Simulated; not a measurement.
# V_K (+1) in a 54-atom cell of KF (Fm-3m), part 2 of 2

Wanted: the geometry of V_K at charge +1 in KF (Fm-3m), and the states that it brings. We take a cell of 54 host atoms with 1 K taken out.

Plane-wave PAW DFT, PBEsol; relaxation and single points of a defect supercell at fixed charge in a uniform background.

So far: Set-up; Relaxing the atoms, PBEsol.

### Step 3. Single point on the relaxed structure

Level of this step: plane-wave PAW DFT, PBEsol; single point of a charged defect supercell on the structure relaxed with PBEsol; PAW set soft_1.

Defect states can disperse in a cell of this size, so the energy is taken again at a 2×2×2 shifted mesh, on the relaxed structure. This run also reports how far each state near the gap is spread, and the spin density at the nuclei.

The sampling is now a 2×2×2 shifted mesh.

Input file qp1_M2.point/input.yaml:

```yaml
crystal:
  checkpoint: "../qp1_M2.relax.run"
  host: checkpoint
total_charge: 1
basis:
  ecutwfc: 420
  xc_grid: 2
hamiltonian:
  xc: pbesol
  pseudopotentials: { kind: paw, paw: { folder: soft_1 }, xc_functional: pbe }
kpoints:
  mp_grid: { grid: [2, 2, 2], shift: [0.5, 0.5, 0.5] }
magnetization:
  spin_polarized: true
  initial_magnetization: 2
  spin_locking: { lock_magnetization: hard }
scf:
  occupations: { method: fermi_dirac, width: 0.01 }
  max_iter: 100
output:
  forces: true
  eigenvalues: true
  charged_corrections:
    epsilon: 2.02
    static_epsilon: 6.21
    defect_position: [0.666667, 0.666667, 0.333333]
  eigenstates: { localisation: true }
  populations: true
  efg: {}
checkpoint:
  read: "../qp1_M2.relax.run"
  write: "../qp1_M2.point.run"
  compress: false
  write_wavefunctions: false
  write_every: 100000
```

Launch:

```sh
dft run input.yaml --threads 4 --pin off --max-ram 7536MiB --backend cpu --events-out ev --progress --plain --runs-dir out
```

Numbers of over 12 decimals in the logs are rounded to 6 here.

What it wrote:

```text
[...]
crystal.checkpoint: the structure is that of <dir>, a `relax` run, at its step 4: its result, under pbesol at a charge of 1 e; 53 atoms read, 0 with a starting moment; crystal.structure_sha256 for this input is
[...]
Crystal: 53 atoms, lattice volume = 1009.949 Å³
Basis set: ecut = 420 eV, 19795 PW (Γ), exchange–correlation on 160×160×160 points (8 copies of the dense FFT grid, shifted against one another)
Bands: 265, of which v1, the nominal top of the filled ones, is band 211 counted from 1 (210 counted from 0)
Symmetry: 1 space group operations
[...]
k-points: 4 of 8 (time reversal used)
[...]
Stability of the state it starts from, as read at its close in the collinear treatment: not read negative (Ritz values of 1 − χ₀K, real part plus size of imaginary part, from 1.1 to 2.5, by its mixing steps under no symmetry); [...]
Starting moments: Σ|m| = 2 μB on 53 of 53 sites; this step starts from the density that it was given
[...]
SCF iter   1: F=—  HF=-61095.084980 eV  |F-HF|=—  |Δ(HF+E_count)|=         —  Δρ=2.42e-3 (↑1.62e-5 ↓2.42e-3)  dr2=3.26e-2  dr2_m=1.36e-2  M=2.000 μB ∫|m|=2.080 μB  β_m=0.30  ethr=7.56e-6  ⟨swp⟩=11.5  Hψ=15595  notcnv=0  defer=2
[...]
spin=Collinear: Kerker preconditioning applied to the charge; magnetization (m = ρ↑ − ρ↓) channel mixes plain (no charge-response kernel on spin).
SCF iter   2: F=—  HF=-61095.089438 eV  |F-HF|=—  |Δ(HF+E_count)|=   4.46e-3  Δρ=4.63e-3 (↑2.46e-4 ↓4.63e-3)  dr2=2.54e-1  dr2_m=4.67e-2  M=2.000 μB ∫|m|=2.082 μB  β_m=0.14  ethr=7.56e-6  ⟨swp⟩=2.0  Hψ=2541  notcnv=0  defer=49  recentre
[...]
SCF iter  38: F=-61095.085930 eV  HF=-61095.085930 eV  |F-HF|=7.28e-10  |Δ(HF+E_count)|=  2.69e-10  Δρ=5.02e-7 (↑1.65e-7 ↓5.02e-7)  dr2=2.58e-9  dr2_m=6.08e-10  M=2.000 μB ∫|m|=2.076 μB  ethr=1.92e-12  ⟨swp⟩=2.0  Hψ=3709  notcnv=0
SCF 1 converged in 38 iterations: F = -61095.085930 eV  dr2 = 2.58e-9
[...]
SCF converged after 38 iterations
[...]
Magnetization: 2.0000 μB (212.0000 up, 210.0000 down)
Absolute magnetization: 2.0761 μB (∫|ρ↑−ρ↓|, with the PAW one-centre terms)
[...]
Per-site moments (μB) at R_I (Å): [(0.0017638, 1.032205), (0.064466, 1.095135), (8.584781287975956e-5, 1.092561), [... 50 left out ...]
Free energy (F): -61095.085930 eV
[...]
Internal energy: -61095.053433 eV  (E = F + TS)
E sigma→0 (E₀):  -61095.069682 eV
Entropy (-TS):   -0.032497 eV (-0.613 meV/atom)
Fermi energy:    1.048284 (↑ 4.300234, ↓ 1.048284) eV
[...]
--- Forces (eV/Å), atoms counted from 1 ---
  atom   1  K     -0.00209999    -0.00370261     0.00799635
  atom   2  F      0.00281793     0.00172800     0.00050355
  [... 25 atoms left out ...]
  atom  28  F     -0.00086170    -0.00087613     0.00585436
  [... 3 atoms left out ...]
  atom  32  F     -0.00094102     0.00545792    -0.00242286
  atom  33  K     -0.00086257    -0.00360155    -0.00112133
  atom  34  F     -0.00669061     0.00238492     0.00334823
  atom  35  K      0.00406845    -0.00201242    -0.00429332
  [... 8 atoms left out ...]
  atom  44  F      0.00633068    -0.00370033    -0.00403878
  atom  45  K      0.00011714    -0.00334208    -0.00220605
  atom  46  F      0.00257105    -0.00541162     0.00355775
  atom  47  K      0.00114312     0.00541545    -0.00373673
  [... 2 atoms left out ...]
  atom  50  F      0.00114881     0.00328202    -0.00570296
  [... 3 atoms left out ...]
  max |Σ_I F_I| component: 4.61e-6 eV/Å
--- PAW observables at the nuclei: V_zz in 10²¹ V/m², potentials from the cell's mean, atoms counted from 1 ---
  [... 54 lines on atoms farther from the defect left out ...]
  atom  28  F  V_zz =    +3.081275   η = 0.1641   by run symmetry: allowed
            electrostatic potential = -735.545403 V   contact ρ = 3116.804228 e/Å³   contact ρ_s (e/Å³): all electrons +0.015037, valence +0.226339
  [... 6 lines on atoms farther from the defect left out ...]
  atom  32  F  V_zz =    +3.088623   η = 0.1636   by run symmetry: allowed
[...]
atom  33  K  V_zz =    -0.365961   η = 0.2065   by run symmetry: allowed
[...]
atom  34  F  V_zz =    +3.085203   η = 0.1628   by run symmetry: allowed
[...]
atom  35  K  V_zz =    -0.388858   η = 0.2896   by run symmetry: allowed
[...]
atom  44  F  V_zz =    +3.099876   η = 0.1628   by run symmetry: allowed
[...]
atom  45  K  V_zz =    -0.366847   η = 0.2591   by run symmetry: allowed
[...]
atom  46  F  V_zz =    +3.083769   η = 0.1637   by run symmetry: allowed
[...]
atom  47  K  V_zz =    -0.392873   η = 0.2915   by run symmetry: allowed
[...]
atom  50  F  V_zz =    +3.079159   η = 0.1643   by run symmetry: allowed
[...]
--- Charged-cell corrections in eV (Makov–Payne, q = +1.000 e, ε = 2.020 of the electrons, 6.210 with the ions) ---
[...]
E_corr1          = +1.026070  (monopole, q²α_M/2εL)
  F Makov-Payne    = n/a  (the rows are of the electrons' constant alone; dft place-levels tells what screens the charge)
[...]
--- Band table (eV; the first three rows and the last of 8) ---
[...]
[... further k-points left out ...]
--- Löwdin populations: 53 sites ---
  site symbol       q [e]    m [muB]
     0      K      8.1377     0.0002
     1      F      7.7257     0.0665
  [... 25 atoms left out ...]
    27      F      7.6829     0.1323
  [... 3 atoms left out ...]
    31      F      7.6828     0.1324
    32      K      8.1352    -0.0008
    33      F      7.6829     0.1323
    34      K      8.1352    -0.0008
  [... 8 atoms left out ...]
    43      F      7.6828     0.1324
    44      K      8.1352    -0.0008
    45      F      7.6829     0.1323
    46      K      8.1352    -0.0008
  [... 2 atoms left out ...]
    49      F      7.6830     0.1322
  [... 3 atoms left out ...]
  spilling = 0.004715 (of n_electrons = 422.000000)
```

The job ended after 4.8 min (4 threads of Arm Neoverse V2, shared host; peak memory 5.1 GiB).

The column dr2 measures how far the density is from self-consistency, as an energy; F and HF (Harris–Foulkes) agree once it is small.

Under PBEsol at a 2×2×2 shifted mesh the largest force component on this structure is 0.01 eV/Å.

States next to the filling edge at the first k-point, on the run's own zero (eigenstates.tsv). The participation number counts the atoms that a state is spread over, of 53; bands count from 0.

```
spin  band  energy (eV)  occupation  participation  largest share on  share
down   204        1.013        0.97           23.3               F42   0.07
down   205        1.013        0.97           23.3               F51   0.07
down   206        1.021        0.94           19.4                F2   0.07
down   207        1.022        0.93           27.3                F8   0.04
down   208        1.037        0.75           20.0               F44   0.09
down   209        1.037        0.75           20.0               F50   0.10
down   210        1.067        0.14           24.6               F34   0.08
down   211        1.067        0.14           24.6               F32   0.08
down   212        7.631        0.00           52.8               F28   0.02
down   213        8.942        0.00           52.2               F28   0.02
down   214        9.490        0.00           39.8               F34   0.05
  up   206        0.922        1.00           15.5               F26   0.13
  up   207        0.925        1.00           15.2               F53   0.12
  up   208        0.925        1.00           15.2               F40   0.11
  up   209        0.952        1.00           17.9                F8   0.08
  up   210        0.963        1.00           19.5               F51   0.07
  up   211        0.963        1.00           19.5                F8   0.07
  up   212        7.620        0.00           52.8               F28   0.02
  up   213        8.925        0.00           52.0               F28   0.03
  up   214        9.458        0.00           38.6               F34   0.05
  up   215        9.585        0.00           48.4               F12   0.03
  up   216        9.585        0.00           48.4               F38   0.03
```

Valence electrons by atom (Löwdin), nearest atoms first, with the excess over far atoms of the same element, which can also hold differences between inequivalent host sites (the log counts sites from 0):

```
atom  distance from the centre (Å)  electrons  excess
 F28                          2.84      7.683  -0.043
 F44                          2.85      7.683  -0.043
 F32                          2.85      7.683  -0.043
 F46                          2.85      7.683  -0.043
 F34                          2.86      7.683  -0.043
 F50                          2.86      7.683  -0.043
 K45                          3.69      8.135  -0.003
 K33                          3.69      8.135  -0.003
```

The largest moments in the atoms' spheres: F32 0.13, F44 0.13, F28 0.13, F34 0.13, F46 0.13, F50 0.13 μB.

Isotropic hyperfine couplings from the contact spin densities (Fermi contact term with core polarisation, no dipolar part), the largest:

```
atom  isotope  distance from the centre (Å)  contact spin density (e/Å³)  A (MHz)
 F32      19F                          2.85                       0.0150      4.7
 F44      19F                          2.85                       0.0150      4.7
 F28      19F                          2.84                       0.0150      4.7
 F34      19F                          2.86                       0.0150      4.7
 F46      19F                          2.85                       0.0150      4.7
 F50      19F                          2.86                       0.0150      4.7
  F6      19F                          7.95                       0.0109      3.4
 F12      19F                          5.93                      0.00832      2.6
  F4      19F                          5.94                      0.00832      2.6
 F42      19F                          5.93                      0.00830      2.6
```

From the caveats of place-levels on the PBEsol run of this state at a 2×2×2 shifted mesh, each cut to its opening words:

- charge +1 (2 μB): it parts from the run at its places by a charge that spreads by about 4.4 Å along one vector (1.6 Å or more is wide), by its potential at epsilon 2.02, taken [...]
- charge +1 (2 μB): a band-filling correction moves a carrier to the host's band edge, which changes its energy by -0.172 eV
- charge +1 (2 μB): its alignment with the host at atomic sites is doubtful: the cell is too small to show whether the defect's potential has decayed: take a larger one

### Step 4. Summary of results

- charge: +1
- total moment: 2.00 μB, locked in the input
- energy gained in the first finished relaxation of this state as set up: 0.47 eV, from the randomly displaced start
- largest displacement from the ideal sites: 0.20 Å
- atoms nearest to the centre: F 2.84, F 2.85, F 2.85, F 2.85, F 2.86, F 2.86 Å
- states at the filling edge: filled in part
- largest moment in an atom's sphere: 0.13 μB on F32; 5 others come within a tenth of that

At charge +1 the cell relaxes by 0.47 eV from its start (a figure that depends in part on that start) in its first finished relaxation; after the last one (PBEsol) atoms stand up to 0.20 Å from the ideal sites. place-levels (PBEsol) holds charge +1 at 2 μB (lowest) and 0 μB (0.04 eV over the lowest), and puts (+1/0) at 0.00 eV (with band filling) above the valence top, with a gap of 6.15 eV. The energy fell by 0.475 eV from the randomly displaced start; against the sites as typed, F34 ends farthest off, by 0.20 Å, once the mean shift is taken out. Against a neutral run at the same places, place-levels reads the difference in charge as wide (4.44 Å where it is widest against the cell, wide from 1.59 Å); the carrier so read can be that of either run. Under PBEsol at a 2×2×2 shifted mesh, some levels at the filling edge are filled in part, under a smearing of 0.01 eV. Under PBEsol at a 2×2×2 shifted mesh, the place-levels run that reads this state adds a band-filling term of -0.17 eV, which it does where it finds carriers beyond a band edge of the host. Under PBEsol the spin or a carrier reads as spread out; as far as it is, those hyperfine couplings shrink as the cell grows and aren't those of a centre alone. Keep in mind: PBEsol makes the gap too small and tends to spread out bound carriers.

[Logs are printed without paths, hosts, clocks, repeated set-up lines and the standing remarks that a program may print on its own settings, such as how far it seeks lower states.]

[Hosts, paths, dates, database ids (printed as entryN), source tags and the programs' standing remarks are cut or masked in the printed files.]

[A defect's name tells the site on which it was built; relaxed atoms can leave that site.]

[For some hosts the program warned that the k-mesh of the response run may be too coarse for force constants and the static dielectric constant; such warnings are not shown here.]
